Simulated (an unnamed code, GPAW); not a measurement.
AlAs (F-43m):

```yaml
crystal:
  lattice:
    - [0.00000, 2.83040, 2.83040]
    - [2.83040, 0.00000, 2.83040]
    - [2.83040, 2.83040, 0.00000]
  atoms:
    - { symbol: As, position: [0.75000, 0.75000, 0.75000] }
    - { symbol: Al, position: [0.00000, 0.00000, 0.00000] }
```

How large are the leading components of χ(2) far below the gap, by density functional theory with PBE, without spin-orbit coupling?

By program:

```csv
component,"GPAW, PBE, without local fields, mesh 10×10×10 (pm/V)","unnamed code, PBE, with local fields (pm/V)"
xyz,73.6,70.9
```

Sizes are given without sign. The space group F-43m has no centre of inversion. The columns differ in physics, since local fields as a rule lower χ(2), and sums over mesh points converge slowly, so differences of tens of per cent are common.

Wall times in the study that this comes from, which may hold more runs than are used here (PBE, AlAs, 2 atoms), on shared hosts:

| program | run | k-mesh | cutoff | hardware | wall time |
| --- | --- | --- | --- | --- | --- |
| unnamed code | SCF and bands | 7×7×7 | 420 eV | 4 threads of Intel Xeon 6975P-C (Granite Rapids) | 1.7 s |
| unnamed code | dielectric response | 7×7×7 | 420 eV | 4 threads of Intel Xeon 6975P-C (Granite Rapids) | 20 s |

Each time is that of one step. Some steps read the files of earlier runs, which need not all be listed here.

[Logs are printed without paths, hosts, clocks, repeated set-up lines and the standing remarks that a program may print on its own settings, such as how far it seeks lower states.]
